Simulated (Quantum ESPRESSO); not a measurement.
Computed results, one entry a study.

```
! title: Dielectric function and optical constants of LiBr
! method: DFT, PBE, plane waves with norm-conserving potentials (PseudoDojo), scalar-relativistic, independent-particle optical response without local fields and without the non-local commutator (and 2 further levels or steps)
! program: Quantum ESPRESSO 7.5
! settings of one run: response mesh 11×11×11, line width 0.3 eV, cutoff 90 Ry
! cost: 4 runs, 5.8 min in all on 4 MPI ranks of Arm Neoverse V2, shared host (the runs of this entry)
! notes: Excitons and phonon-assisted transitions are missing, and so are local fields; PBE gaps are as a rule too small, which pulls the onset down and ε∞ up. epsilon.x leaves out the commutator of the non-local potential, so its intensities are off, as a rule too high.
! electronic dielectric constant ε∞, mean over x, y and z (by symmetry where fewer were run) (independent particles): 3.62
! main peak of Im epsilon, first axis: 7.71 eV
CELL_PARAMETERS angstrom
0.00000 2.75065 2.75065
2.75065 0.00000 2.75065
2.75065 2.75065 0.00000
ATOMIC_POSITIONS crystal
Br 0.50000 0.50000 0.50000
Li 0.00000 0.00000 0.00000
```

[Machine, clock, banner and «Message from routine» lines are left out of the logs.]

[Logs are printed without paths, hosts, clocks, repeated set-up lines and the standing remarks that a program may print on its own settings, such as how far it seeks lower states.]

[Hosts, paths, dates, database ids (printed as entryN), source tags and the programs' standing remarks are cut or masked in the printed files.]
